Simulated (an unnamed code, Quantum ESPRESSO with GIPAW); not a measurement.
# From local structure to NMR parameters in Pb3SrH16O12

The structure was built from a prototype and need not be the compound's stable phase.

The model is Pb3SrH16O12, made from SrH4O3: 3 of 4 Sr replaced by Pb at random, relaxed by DFT.

```
Pb Sr H O
1.0
     7.57814   -0.00186    0.00088
    -0.00168    6.62910    0.00974
    -0.00191    0.00901    6.18806
Pb Sr H O
3 1 16 12
Cartesian
  0.0102 1.6024 3.9370
  3.7966 1.6237 3.8948
  7.5730 4.8891 2.2369
  3.7849 4.9772 2.2313
  1.9565 0.7802 1.9091
  5.6192 0.7805 1.9059
  1.7899 4.0724 4.2339
  5.7806 4.0696 4.2344
  1.8451 0.6047 6.0965
  5.7276 0.6059 6.0968
  2.0038 3.9741 0.1199
  5.5715 3.9686 0.1201
  3.0057 2.1530 0.7643
  6.7904 2.1446 0.7800
  0.7866 2.1444 0.7780
  4.5677 2.1536 0.7646
  0.7897 5.4263 5.4702
  4.5636 5.4793 5.3525
  3.0102 5.4822 5.3523
  6.7801 5.4249 5.4705
  2.0580 0.3064 2.7561
  5.5149 0.3040 2.7511
  1.7898 3.6394 3.3611
  5.7779 3.6392 3.3603
  1.8595 1.5735 6.0025
  5.7108 1.5748 6.0040
  1.9796 4.9382 0.2500
  5.5951 4.9326 0.2517
  7.5781 2.4869 1.3397
  3.7863 2.5275 1.2965
  3.7875 5.7672 4.7571
  -0.0041 5.7113 4.8991
```

Atoms are numbered through the whole cell, in this order.

| atom | surroundings | further | mean bond (Å) |
| --- | --- | --- | --- |
| Pb1 | Pb[8] | nearest cations 4 Pb | 2.746 |
| Pb2 | Pb[8] | nearest cations 2 Pb, 2 Sr | 2.721 |
| Pb3 | Pb[8] | nearest cations 2 Pb, 2 Sr | 2.723 |
| H5 | H of hydroxide | next anion at 2.24 Å | 0.976 |
| H6 | H of hydroxide | next anion at 2.23 Å | 0.976 |
| H7 (×2) | H of hydroxide | next anion at 2.38 Å | 0.974 |
| H9 | H of hydroxide | next anion at 2.31 Å | 0.973 |
| H10 | H of hydroxide | next anion at 2.32 Å | 0.973 |
| H11 (×2) | H of hydroxide | next anion at 2.43 Å | 0.973 |
| H13 (×2) | H of water | next anion at 1.60 Å | 1.016 |
| H14 (×2) | H of water | next anion at 1.56 Å | 1.025 |
| H17 (×2) | H of water | next anion at 1.61 Å | 1.019 |
| H18 (×2) | H of water | next anion at 1.59 Å | 1.020 |
| O21 (×2) | O bound to HPb3Sr | - | 2.350 |
| O23 (×2) | O bound to HPb3Sr | - | 2.350 |
| O25 (×2) | O bound to HPb2 | - | 2.203 |
| O27 (×2) | O bound to HPbSr | - | 2.154 |
| O29 | O bound to H2Pb2 | - | 1.840 |
| O30 | O bound to H2PbSr | - | 1.851 |
| O31 | O bound to H2PbSr | - | 1.828 |
| O32 | O bound to H2Pb2 | - | 1.879 |

**Question.** What NMR parameters does DFT with PBE give for these sites (GIPAW shieldings, PAW field gradients)?

σ_iso holds no macroscopic shape term. C_Q is for 17O and 2H.

| atom | σ_iso (ppm) | span (ppm) | C_Q (MHz) | η_Q |
| --- | --- | --- | --- | --- |
| Pb1 | 7884 | 499 | - | - |
| Pb2 | 7603 | 900 | - | - |
| Pb3 | 7578 | 913 | - | - |
| H5 | 18.87 | 15.2 | 0.287 | 0.01 |
| H6 | 18.85 | 15.4 | 0.286 | 0.01 |
| H7 (×2) | 19.53 | 13.2 | 0.294 | 0.01 |
| H9 | 19.46 | 13.8 | 0.293 | 0.02 |
| H10 | 19.49 | 13.8 | 0.293 | 0.02 |
| H11 (×2) | 19.83 | 12.6 | 0.297 | 0.02 |
| H13 (×2) | 10.69 | 34.7 | 0.163 | 0.11 |
| H14 (×2) | 9.63 | 36.0 | 0.147 | 0.11 |
| H17 (×2) | 10.53 | 33.7 | 0.158 | 0.11 |
| H18 (×2) | 10.52 | 35.1 | 0.158 | 0.11 |
| O21 (×2) | 157.3 | 119.7 | -6.67 | 0.21 |
| O23 (×2) | 140.7 | 115.7 | -6.95 | 0.27 |
| O25 (×2) | 164.0 | 86.3 | -7.46 | 0.14 |
| O27 (×2) | 157.9 | 105.8 | -7.78 | 0.11 |
| O29 | 173.1 | 36.4 | 5.62 | 0.73 |
| O30 | 194.1 | 22.9 | 6.40 | 0.76 |
| O31 | 178.3 | 25.0 | 6.15 | 0.75 |
| O32 | 176.8 | 21.2 | 6.37 | 0.75 |

The shorter a proton's hydrogen bond, the less it is shielded (correlation +1.00 over 16 atoms). One random arrangement in a small cell stands for the disorder here; a real sample averages over many. In tests on four oxide crystals this set-up gave field gradients 4 to 9 % above those of a second PAW code at oxygen, and 6 % below at Al in corundum. Spin-orbit coupling is missing, which matters for the heavy atoms and their light neighbours. Semilocal functionals place the empty d states of Sr too low, which deshields neighbouring O and F too much. Shieldings of H without the shape term lie 9.8 ppm below those of a spherical sample. Hydrogen's values are less sure: it is a fixed classical nucleus here, and the bulk susceptibility matters on its narrow scale. The k mesh (2×2×2, shifted) is coarse and was not converged for this cell.

Simulated data, not a measurement (program: the unnamed code and Quantum ESPRESSO with GIPAW).

Wall times in the study that this comes from, which may hold more runs than are used here (PBE, SrH16Pb3O12, 32 atoms), on shared hosts:

| program | run | k-mesh | cutoff | hardware | wall time |
| --- | --- | --- | --- | --- | --- |
| unnamed code | SCF and fields at the nuclei | 3×3×3 | 420 eV | 4 threads of Arm Neoverse V1 | 29 s |

Each time is that of one step. Some steps read the files of earlier runs, which need not all be listed here.

[Logs are printed without paths, hosts, clocks, repeated set-up lines and the standing remarks that a program may print on its own settings, such as how far it seeks lower states.]

[Hosts, paths, dates, database ids (printed as entryN), source tags and the programs' standing remarks are cut or masked in the printed files.]

[Where a shifted k mesh is named, it is that of the shielding runs; field gradients and relaxations by the unnamed code can have run on the unshifted mesh.]

[This study's Quantum ESPRESSO runs used a patched development version (8.0dev).]
